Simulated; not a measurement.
# CaZnC2O6 (R-3): Zn_i (4-fold void), q = −1, part 3 of 3

How does the lattice of CaZnC2O6 (R-3) respond to Zn_i (4-fold void) at charge −1, and which states lie at the filling edge? The model is a cell of 80 host atoms with 1 Zn put in.

Plane-wave PAW DFT, PBEsol; relaxation and single points of a defect supercell at fixed charge in a uniform background.

So far. Step 3 (Single point on the relaxed structure): Under PBEsol at the first k-point of a 2×2×2 shifted mesh, the highest filled state is spin up, spread over 7 of 81 atoms, and the lowest empty one, 0.61 eV above it, is spin down, spread over 8 of 81 atoms.

### 4. A twin run

Level of this step: plane-wave PAW DFT, PBEsol; relaxation of a defect supercell at fixed charge, one choice changed.

The first relaxation is repeated from another random start, with a change in its input.

The input, qm1_M1.try0/input.yaml:

```yaml
crystal:
  lattice:
    - [4.80970327, 2.77688344, 10.62710257]
    - [-4.80970327, 2.77688344, 10.62710257]
    - [0.0, -5.55376699, 10.62710255]
  atoms:
    - { symbol: Ca, position: [0.0, 0.0, 0.0] }
    - { symbol: Zn, position: [0.25, 0.25, 0.25] }
[... 1 atom line left out ...]
    - { symbol: C, position: [0.12113792, 0.12113792, 0.12113792] }
    - { symbol: O, position: [0.36525568, 0.01819241, 0.25096024] }
    - { symbol: O, position: [0.25096024, 0.36525568, 0.01819241] }
    - { symbol: O, position: [0.01819241, 0.25096024, 0.36525568] }
[... 3 atom lines left out ...]
    - { symbol: Ca, position: [0.0, 0.0, 0.5] }
[... 7 atom lines left out ...]
    - { symbol: O, position: [0.24903976, 0.13474432, 0.98180759] }
[... 1 atom line left out ...]
    - { symbol: Ca, position: [0.0, 0.5, 0.0] }
[... 6 atom lines left out ...]
    - { symbol: O, position: [0.13474432, 0.98180759, 0.24903976] }
[... 12 atom lines left out ...]
    - { symbol: Ca, position: [0.5, 0.0, 0.0] }
[... 8 atom lines left out ...]
    - { symbol: O, position: [0.98180759, 0.24903976, 0.13474432] }
[... 30 atom lines left out ...]
    - { symbol: Zn, position: [0.181599, 0.181599, 0.181599] }
  host:
    repeats: [2, 2, 2]
    atoms:
      - { symbol: Ca, position: [0.0, 0.0, 0.0] }
      - { symbol: Zn, position: [0.5, 0.5, 0.5] }
      # ... 8 more atoms of the perfect host
total_charge: -1
basis:
  ecutwfc: 420
  xc_grid: 2
hamiltonian:
  xc: pbesol
kpoints:
  mp_grid: { grid: [1, 1, 1], shift: [0.25, 0.25, 0.25] }
magnetization:
  spin_polarized: true
  initial_magnetization: 1
  spin_locking: { lock_magnetization: hard }
scf:
  occupations: { method: fixed }
  max_iter: 100
output:
  forces: true
  charged_corrections:
    epsilon: [3.38, 3.38, 2.61]
    static_epsilon: [10.54, 10.54, 8.61]
    defect_position: [0.181599, 0.181599, 0.181599]
relax:
  f_tol: 0.02
  max_steps: 40
  random_displacement: { amplitude: 0.3, seed: 7371 }
```

Launch:

```bash
dft run input.yaml --threads 4 --pin off --max-ram 7536MiB --backend cpu --events-out ev --progress --plain --runs-dir out
```

Numbers of over 12 decimals in the logs are rounded to 6 here.

Output:

```text
[...]
Crystal: 81 atoms, lattice volume = 851.613 Å³
Basis set: ecut = 420 eV, 16631 PW (Γ), exchange–correlation on 162×162×162 points (8 copies of the dense FFT grid, shifted against one another)
Bands: 352, of which v1, the nominal top of the filled ones, is band 271 counted from 1 (270 counted from 0)
Symmetry: 1 space group operations
k-points: 1
[...]
Starting moments: Σ|m| = 1 μB on 81 of 81 sites
[...]
SCF iter   1: F=—  HF=-74744.462175 eV  |F-HF|=—  |Δ(HF+E_count)|=         —  Δρ=6.76e-2 (↑6.57e-2 ↓6.76e-2)  dr2=2.20e2  dr2_m=4.67e-1  M=1.000 μB ∫|m|=1.044 μB  β_m=0.30  ethr=3.10e-3  ⟨swp⟩=8.0  Hψ=2360  notcnv=0  defer=158
[...]
SCF iter  26: F=-74685.968282 eV  HF=-74685.968282 eV  |F-HF|=4.35e-7  |Δ(HF+E_count)|=   3.29e-7  Δρ=5.30e-6 (↑5.30e-6 ↓2.73e-6)  dr2=5.89e-7  dr2_m=6.61e-8  M=1.000 μB ∫|m|=2.478 μB  ethr=2.71e-10  ⟨swp⟩=1.0  Hψ=1642  notcnv=0
SCF 1 converged in 26 iterations: F = -74685.968282 eV  dr2 = 5.89e-7
[...]
relax step   1: F+E_penalty+E_count = -74685.96828175 eV  Δ(F+E_penalty+E_count) = +0.000e0 eV  max|allowed force component| = 6.386e1 eV/Å  Δτ_max = 0.0000 Å  (26 SCF iters, dr2 threshold 1.00e-5 eV, accepted)
[...]
relax step   2: F+E_penalty+E_count = -74732.29515883 eV  Δ(F+E_penalty+E_count) = -4.633e1 eV  max|allowed force component| = 9.266e0 eV/Å  Δτ_max = 0.1974 Å  (9 SCF iters, dr2 threshold 1.00e-4 eV, accepted)
[...]
relax step   5: F+E_penalty+E_count = -74759.85067985 eV  Δ(F+E_penalty+E_count) = -2.113e0 eV  max|allowed force component| = 1.855e0 eV/Å  Δτ_max = 0.1984 Å  (11 SCF iters, dr2 threshold 1.00e-4 eV, accepted)
[...]
relax step  10: F+E_penalty+E_count = -74761.00776563 eV  Δ(F+E_penalty+E_count) = -2.832e-2 eV  max|allowed force component| = 3.451e-1 eV/Å  Δτ_max = 0.1500 Å  (7 SCF iters, dr2 threshold 1.00e-4 eV, accepted)
[...]
relax step  15: F+E_penalty+E_count = -74761.19562341 eV  Δ(F+E_penalty+E_count) = -3.125e-2 eV  max|allowed force component| = 1.886e-1 eV/Å  Δτ_max = 0.0396 Å  (5 SCF iters, dr2 threshold 1.00e-4 eV, accepted)
[...]
relax step  20: F+E_penalty+E_count = -74761.21221429 eV  Δ(F+E_penalty+E_count) = +1.558e-4 eV  max|allowed force component| = 4.563e-2 eV/Å  Δτ_max = 0.0312 Å  (9 SCF iters, rejected (line search))
[...]
relax step  25: F+E_penalty+E_count = -74761.21416553 eV  Δ(F+E_penalty+E_count) = -9.041e-8 eV  max|allowed force component| = 1.672e-2 eV/Å  Δτ_max = 0.0000 Å  (3 SCF iters, accepted)
NSCF: frozen V_eff on 1 k-points
[...]
SCF converged after 3 iterations
Magnetization: 1.0000 μB (271.0000 up, 270.0000 down)
Absolute magnetization: 1.0862 μB (∫|ρ↑−ρ↓|, with the PAW one-centre terms)
[...]
Per-site moments (μB) at R_I (Å): [(0.00105887, 0.939546), (0.102382, 0.841881), (0.00029942, 0.531804), [... 78 left out ...]
Free energy (F): -74761.214166 eV
[...]
Internal energy: -74761.214166 eV  (E = F + TS)
E sigma→0 (E₀):  -74761.214166 eV
Fermi energy:    8.630851 (↑ 8.630851, ↓ 8.434942) eV
[...]
--- Forces (eV/Å), atoms counted from 1 ---
  atom   1  Ca    -0.00018188    -0.00044876     0.00236012
  atom   2  Zn    -0.00031972     0.00004946    -0.00695811
  [... 1 atom left out ...]
  atom   4  C     -0.00882469    -0.00209482     0.01672367
  atom   5  O     -0.00008681    -0.00106188    -0.00093771
  atom   6  O      0.00247976     0.00239274     0.00036513
  atom   7  O     -0.00387142     0.00263628    -0.00066677
  [... 11 atoms left out ...]
  atom  19  O     -0.00201702    -0.00010842    -0.00530883
  [... 8 atoms left out ...]
  atom  28  O      0.00116815     0.00429800    -0.00882489
  [... 12 atoms left out ...]
  atom  41  Ca    -0.00011205    -0.00033792     0.00098554
  [... 8 atoms left out ...]
  atom  50  O      0.00509424    -0.00191714    -0.00864483
  [... 30 atoms left out ...]
  atom  81  Zn     0.00222962     0.00050253     0.00048822
  max |Σ_I F_I| component: 1.93e-4 eV/Å
[...]
--- Band table (eV) ---
[...]
--- Relaxed structure (25 steps of the walk, 22 accepted, 0 SCFs on fresh bases) ---
  F+E_penalty+E_count = -74761.21416553 eV   max|allowed force component| = 1.672e-2 eV/Å
  atoms:
    - { symbol: Ca, position: [0.004567, 0.014272, 0.004274] }
    - { symbol: Zn, position: [0.261292, 0.271536, 0.260836] }
    [... 1 atom left out ...]
    - { symbol: C, position: [0.101343, 0.111590, 0.101421] }
    - { symbol: O, position: [0.394122, -0.006008, 0.224199] }
    - { symbol: O, position: [0.224422, 0.404433, -0.016436] }
    - { symbol: O, position: [-0.016368, 0.235157, 0.393780] }
    [... 11 atoms left out ...]
    - { symbol: O, position: [0.252935, 0.132509, 0.983142] }
    [... 8 atoms left out ...]
    - { symbol: O, position: [0.122018, 0.994267, 0.253243] }
    [... 12 atoms left out ...]
    - { symbol: Ca, position: [0.516366, 0.006876, -0.032072] }
    [... 8 atoms left out ...]
    - { symbol: O, position: [0.982991, 0.263636, 0.121474] }
    [... 30 atoms left out ...]
    - { symbol: Zn, position: [0.180556, 0.190807, 0.180660] }
```

Wall time 15 min (4 threads of Arm Neoverse V1, shared host); peak memory 3.4 GiB; 58 min of CPU time.

The change under test: another random start. Keys that steer the run, such as step limits, occupations and the start, can differ too, as the input shows.

The steps of the relaxation (22 of 25):

| step | energy less that of the first step (eV) | largest force component (eV/Å) |
| --- | --- | --- |
| 1 | 0.0000 | 63.8626 |
| 2 | -46.3269 | 9.2658 |
| 3 | -65.7604 | 4.9614 |
| 4 | -71.7691 | 2.4415 |
| 6 | -74.6687 | 0.7089 |
| 7 | -74.5802 | 1.7428 |
| 8 | -74.9673 | 0.8084 |
| 9 | -75.0112 | 0.7328 |
| 10 | -75.0395 | 0.3451 |
| 11 | -75.0863 | 0.4705 |
| 12 | -75.1515 | 0.1904 |
| 14 | -75.1961 | 0.3583 |
| 15 | -75.2273 | 0.1886 |
| 16 | -75.2396 | 0.0743 |
| 17 | -75.2421 | 0.0903 |
| 18 | -75.2411 | 0.0760 |
| 19 | -75.2441 | 0.0210 |
| 20 | -75.2439 | 0.0456 |
| 22 | -75.2455 | 0.0307 |
| 23 | -75.2457 | 0.0340 |
| 24 | -75.2459 | 0.0169 |
| 25 | -75.2459 | 0.0167 |

Relaxation steps 7, 18, 20 were tried and not accepted.

The atoms that moved most (Å, from the sites as typed, ahead of the random displacement, the mean shift of all atoms taken out):

| atom | dx | dy | dz | length |
| --- | --- | --- | --- | --- |
| C4 | 0.003 | -0.003 | -0.523 | 0.523 |
| Zn2 | 0.003 | 0.000 | 0.462 | 0.462 |
| O5 | 0.307 | 0.131 | -0.236 | 0.409 |
| O7 | -0.038 | -0.329 | -0.234 | 0.406 |
| O6 | -0.264 | 0.196 | -0.235 | 0.405 |
| O26 | 0.211 | -0.061 | -0.226 | 0.315 |
| O45 | -0.162 | -0.144 | -0.224 | 0.312 |
| O10 | 0.104 | -0.025 | 0.282 | 0.301 |

With the change (another random start) the relaxation ends 1.242 eV above the first.

The relaxation ends 929 meV an atom lower than the displaced start, with a largest force component of 0.017 eV/Å.

### 5. Outcome

```json
{
  "charge": "−1",
  "total moment": "1.00 μB, locked in the input",
  "energy gained in the first finished relaxation of this state as set up": "6.76 eV, from the start as set up",
  "largest displacement from the places given at the start": "0.63 Å",
  "neighbours of Zn81": "C 2.00, O 2.07, O 2.07, O 2.07, Zn 2.41, O 2.78, O 2.78, O 2.78 Å",
  "highest filled state at the first k-point": "spin up, spread over 7 of 81 atoms",
  "lowest empty state at the first k-point": "0.61 eV above it, spin down, spread over 8 of 81 atoms"
}
```

**Reading.** At charge −1 the cell relaxes by 6.76 eV from its start (a figure that depends in part on that start) in its first finished relaxation; after the last one (PBEsol) atoms stand up to 0.63 Å from the places given at the start; at the first k-point the highest filled state is spread over 7 of 81 atoms and the lowest empty one lies 0.61 eV above it. The energy fell by 6.761 eV from the randomly displaced start; against the sites as typed, Zn2 ends farthest off, by 0.63 Å. Atoms in the farther half of the cell moved by 0.11 Å (median): the host may distort by itself, the coarse k-points may move its atoms, or the cell is too small for the defect's strain, so these moves and energies may not be those of an isolated defect. With the change (another random start) the relaxation ends 1.242 eV above the first. Keep in mind: PBEsol makes the gap too small and tends to spread out bound carriers; force components of up to 0.22 eV/Å remain in a run at the final settings.

[Logs are printed without paths, hosts, clocks, repeated set-up lines and the standing remarks that a program may print on its own settings, such as how far it seeks lower states.]

[Hosts, paths, dates, database ids (printed as entryN), source tags and the programs' standing remarks are cut or masked in the printed files.]

[A defect's name tells the site on which it was built; relaxed atoms can leave that site.]

[For some hosts the program warned that the k-mesh of the response run may be too coarse for force constants and the static dielectric constant; such warnings are not shown here.]
